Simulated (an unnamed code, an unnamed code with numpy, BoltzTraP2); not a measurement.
# Calculated records

```xyz
4
Lattice="2.351 -4.074 0.000 2.351 4.074 0.000 0.000 0.000 8.293" Properties=species:S:1:pos:R:3 pbc="T T T" subject="What limits the mobility in KI" method="DFT LDA, scalar-relativistic, plane waves, PAW" program="unnamed code and the unnamed code with numpy post-processing" settings_of_one_run="cutoff 420 eV, 6×6×4 k-mesh, fixed occupations" cost="3 runs, 3.9 min in all on 2 threads of Arm Neoverse V2, shared host (the runs of this entry)" notes="The continuum model cannot tell whether a carrier traps itself on a few atoms, as holes do in many halides and oxides. Two models stand side by side: the polaron model dresses the carrier and counts polar modes alone, while the relaxation-time model keeps the bare mass and adds acoustic and impurity scattering, so their mobilities need not agree. Hellwarth’s formula also reads low where kT is well under the phonon energy, by about 3kT/2ħω. These are closed-form models on parabolic, isotropic bands, good for trends. They leave out intervalley, optical deformation and piezoelectric scattering, so where polar coupling is weak the mobilities can be several times too high, for holes up to ten times. Semilocal functionals usually give gaps that are too small, and light masses that are too light along with them. Spin–orbit coupling is left out, which can shift and split bands of the heavier elements." electron_polaron="α = 1.88, binding 34.8 meV, Hellwarth mobility (polar modes) 54.1 cm²/Vs at 300 K" hole_polaron="α = 4.21, binding 81.4 meV, Hellwarth mobility (polar modes) 2.95 cm²/Vs at 300 K" electron_mobility_model_300_k_1e17_cm_minus3="67.9 cm²/Vs"
K     2.351    0.000    4.146
K     2.351    0.000    0.000
I     2.351   -2.715    2.073
I     2.351    2.715    6.220
```

[Launcher and loader lines and one remark on files are left out of these logs.]

[Logs are printed without paths, hosts, clocks, repeated set-up lines and the standing remarks that a program may print on its own settings, such as how far it seeks lower states.]

[Hosts, paths, dates, database ids (printed as entryN), source tags and the programs' standing remarks are cut or masked in the printed files.]
